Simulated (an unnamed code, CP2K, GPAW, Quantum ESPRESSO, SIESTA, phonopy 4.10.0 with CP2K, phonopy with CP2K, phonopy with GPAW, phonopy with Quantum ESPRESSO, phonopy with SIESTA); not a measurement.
# SrCl2 (Fm-3m): frozen phonons in the unit cell, part 2 of 2

Wanted: relaxed cell and Γ modes of SrCl2 (Fm-3m), from more than one program.

Quantum ESPRESSO 7.5; DFT PBE, scalar-relativistic, plane waves, SSSP efficiency pseudopotentials (first level; the others are named where they enter).

So far, highest optical zone-centre mode (no LO-TO term) (cm⁻¹): step 5 (force constants by phonopy, Quantum ESPRESSO PBE (own cell)) 171; step 7 (force constants by phonopy, GPAW PBE) 172; step 11 (from forces to phonons, SIESTA PBE TZP (own cell)) 172.

## Step 13: Forces on displaced atoms, CP2K GFN1-xTB

Extended tight binding keeps a minimal basis and fitted matrix elements, to save cost against DFT; its parameters were fitted to molecules.

This step: GFN1-xTB tight binding, periodic (CP2K 2026.2).

forces.py

```python
import os
import numpy as np
from ase.io import read, write
from ase.calculators.cp2k import CP2K
from glob import glob

INP = '''&FORCE_EVAL
 &DFT
  &QS
   METHOD xTB
   EPS_DEFAULT 1E-12
   &XTB
    GFN_TYPE 1
    DO_EWALD T
    CHECK_ATOMIC_CHARGES F
   &END
  &END
  &POISSON
   &EWALD
    EWALD_TYPE SPME
    ALPHA 1.0
    GMAX 75
   &END
  &END
  &KPOINTS
   SCHEME MONKHORST-PACK 6 6 6
   GAMMA_CENTERED T
  &END
  &SCF
   EPS_SCF 1E-6
   SCF_GUESS ATOMIC
   ADDED_MOS 8
   &DIAGONALIZATION
   &END
   &MIXING
    METHOD BROYDEN_MIXING
    ALPHA 0.2
    NBUFFER 10
   &END
   &SMEAR
    METHOD FERMI_DIRAC
    ELECTRONIC_TEMPERATURE 300
   &END
  &END
 &END
&END'''

def calculator(label):
    return CP2K(command='mpirun -n 4 cp2k.psmp -s', label=label, xc=None, basis_set=None, basis_set_file=None, potential_file=None,
                pseudo_potential=None, cutoff=None, max_scf=200, poisson_solver=None, stress_tensor=False, print_level='MEDIUM', inp=INP)

forces = []
for name in sorted(glob('POSCAR-*')):
    atoms = read(name, format='vasp')
    atoms.calc = calculator(name.replace('POSCAR', 'disp'))
    forces.append(atoms.get_forces())
    print(name, 'energy', round(atoms.get_potential_energy(), 6), 'eV  largest force', round(float(abs(forces[-1]).max()), 5), 'eV/A', flush=True)
    atoms.calc.close()
np.save('forces.npy', np.array(forces))
```

POSCAR

```
Sr Cl
 1.0000000000000000
    -3.5199053000000000    0.0000000000000000    3.5199053000000005
     0.0000000000000000    3.5199052999999991    3.5199053000000005
    -3.5199053000000000    3.5199052999999987    0.0000000000000000
 Sr  Cl 
   1   2
Direct
  0.0000000000000000  0.0000000000000000  0.0000000000000000
  0.7500000000000000  0.7499999999999998  0.7500000000000000
  0.2500000000000001  0.2499999999999999  0.2500000000000000
```

displace.py

```python
import phonopy
from phonopy.interface.calculator import read_crystal_structure, write_supercells_with_displacements

cell, info = read_crystal_structure('POSCAR', interface_mode='vasp')
ph = phonopy.Phonopy(cell, supercell_matrix=[1, 1, 1], primitive_matrix='P')
ph.generate_displacements(distance=0.03)
write_supercells_with_displacements('vasp', ph.supercell, ph.supercells_with_displacements)
ph.save('phonopy_disp.yaml')
print(len(ph.supercells_with_displacements), 'displaced supercells of', len(ph.supercell), 'atoms')
```

The run is started by

```sh
$ python displace.py
$ python forces.py
```

Numbers from this step:

```yaml
net_force_left_over_by_displaced_cell: 0, 0 eV/Å
```

The largest force components lie between 0.0032 and 0.036 eV/Å; forces this small want a tight SCF.

## Step 14: From forces to phonons, CP2K GFN1-xTB

phonons.py

```python
import numpy as np
import phonopy

ph = phonopy.load('phonopy_disp.yaml', produce_fc=False, is_nac=False)
f = np.load('forces.npy')
ph.forces = f - f.mean(axis=1, keepdims=True)
ph.produce_force_constants()
ph.symmetrize_force_constants()
ph.run_qpoints([[0, 0, 0]])
print('THz', np.round(ph.qpoints.frequencies[0], 3))
ph.set_irreps([0, 0, 0], degeneracy_tolerance=0.05)
ph.show_irreps()
```

The run is started by

```sh
$ python phonons.py
```

Numbers from this step:

* highest optical zone-centre mode (no LO-TO term): 158.9 cm⁻¹
* lowest optical zone-centre mode: 32.36 cm⁻¹

No LO-TO term; unit eigenvectors of the mass-weighted matrix. Modes at Γ, with each element's share of the kinetic energy:

| mode | frequency (cm⁻¹) | symmetry | Sr % | Cl % |
| --- | --- | --- | --- | --- |
| 1 | 0.0 | T1u | 55 | 45 |
| 2 | 0.0 | T1u | 55 | 45 |
| 3 | 0.0 | T1u | 55 | 45 |
| 4 | 32.4 | T1u | 45 | 55 |
| 5 | 32.4 | T1u | 45 | 55 |
| 6 | 32.4 | T1u | 45 | 55 |
| 7 | 158.9 | T2g | 0 | 100 |
| 8 | 158.9 | T2g | 0 | 100 |
| 9 | 158.9 | T2g | 0 | 100 |

Displacements in mode 6 (32.4 cm⁻¹), the largest set to 1:
```
Sr1  0.81  0.00  0.00
Cl2 -1.00  0.00  0.00
Cl3 -1.00  0.00  0.00
```

Displacements in mode 8 (158.9 cm⁻¹), the largest set to 1:
```
Sr1  0.00  0.00  0.00
Cl2  0.00 -0.01 -1.00
Cl3  0.00  0.01  1.00
```

The highest optical mode goes from 171 cm⁻¹ in the first level to 159 cm⁻¹ in the same cell, which was relaxed with PBE and not with GFN1-xTB.

## Step 15: Side by side: Quantum ESPRESSO PBE SSSP efficiency 45 (own cell) and CP2K GFN1-xTB

Numbers from this step:

- root-mean-square difference: 66.61 cm⁻¹
- largest difference: 93.42 cm⁻¹

Optical modes, paired by symmetry label. Frequencies side by side, by row:

| q (reciprocal lattice) | mode | Quantum ESPRESSO PBE SSSP efficiency 45 (own cell) (cm⁻¹) | CP2K GFN1-xTB (cm⁻¹) |
| --- | --- | --- | --- |
| 0 0 0 | 4 | 125.8 | 32.36 |
| 0 0 0 | 5 | 125.8 | 32.36 |
| 0 0 0 | 6 | 125.8 | 32.36 |
| 0 0 0 | 7 | 171 | 158.9 |
| 0 0 0 | 8 | 171 | 158.9 |
| 0 0 0 | 9 | 171 | 158.9 |

The largest difference on the solved modes is 93.4 cm⁻¹, 55 % of the first level's highest frequency, on a mode that goes from 126 to 32 cm⁻¹.

## Step 16: All levels side by side

Results are set side by side.

Optical modes at the zone centre, no LO-TO term. Levels:

| level | volume (Å³/atom) | highest (cm⁻¹) | median (cm⁻¹) | lowest optical (cm⁻¹) | imaginary modes |
| --- | --- | --- | --- | --- | --- |
| Quantum ESPRESSO PBE SSSP efficiency 45 (own cell) | 29.07 | 171 | 148.4 | 125.8 | 0 |
| GPAW PBE 600 | 29.07 | 171.7 | 149.8 | 127.9 | 0 |
| SIESTA PBE TZP (own cell) | 31.09 | 172.2 | 164.8 | 157.3 | 0 |
| CP2K GFN1-xTB | 29.07 | 158.9 | 95.6 | 32.4 | 0 |

The highest mode spans 158.9 to 172.2 cm⁻¹ over the rows.

## Step 17: Results

| Quantity | Value |
| --- | --- |
| space group after relaxation | Fm-3m |
| highest and lowest optical mode, Quantum ESPRESSO PBE SSSP efficiency 45 (own cell) | 171 and 126 cm⁻¹ |
| highest and lowest optical mode, GPAW PBE 600 | 172 and 128 cm⁻¹ |
| highest and lowest optical mode, SIESTA PBE TZP (own cell) | 172 and 157 cm⁻¹ |
| highest and lowest optical mode, CP2K GFN1-xTB | 159 and 32 cm⁻¹ |
| highest optical zone-centre mode (no LO-TO term) (first level) | 171.0 cm⁻¹ |

What this shows: With Quantum ESPRESSO PBE the optical modes of SrCl2 at the zone centre run from 126 to 171 cm⁻¹, so it is stable at Γ. Without the LO-TO term the highest polar mode is the transverse one. In the first level's cell, GPAW PBE 600 misses Quantum ESPRESSO PBE SSSP efficiency 45 by 0.93 %, and CP2K GFN1-xTB, the farthest, misses it by 39 % of its highest frequency (root mean square). Each in its own relaxed cell, SIESTA PBE TZP misses Quantum ESPRESSO PBE SSSP efficiency 45 by 13 % of its highest frequency (root mean square). Of the further levels GPAW PBE 600 and SIESTA PBE TZP (own cell) stand closest, 12 % apart by the same measure. Where modes are paired by rank, a crossing of modes can hide larger changes than these shares show. No row of the table has an imaginary mode at the zone centre; other wavevectors were not solved. No LO-TO term was added to the displaced-cell results, so polar modes near Γ lack their splitting. Fitted and semiempirical models are trusted only near the systems that they were fitted to. These are harmonic frequencies at zero temperature: anharmonic shifts and linewidths and thermal expansion are left out.

[Host names and launcher messages were left out of these logs when they were recorded.]

[Logs are printed without paths, hosts, clocks, repeated set-up lines and the standing remarks that a program may print on its own settings, such as how far it seeks lower states.]

[Hosts, paths, dates, database ids (printed as entryN), source tags and the programs' standing remarks are cut or masked in the printed files.]
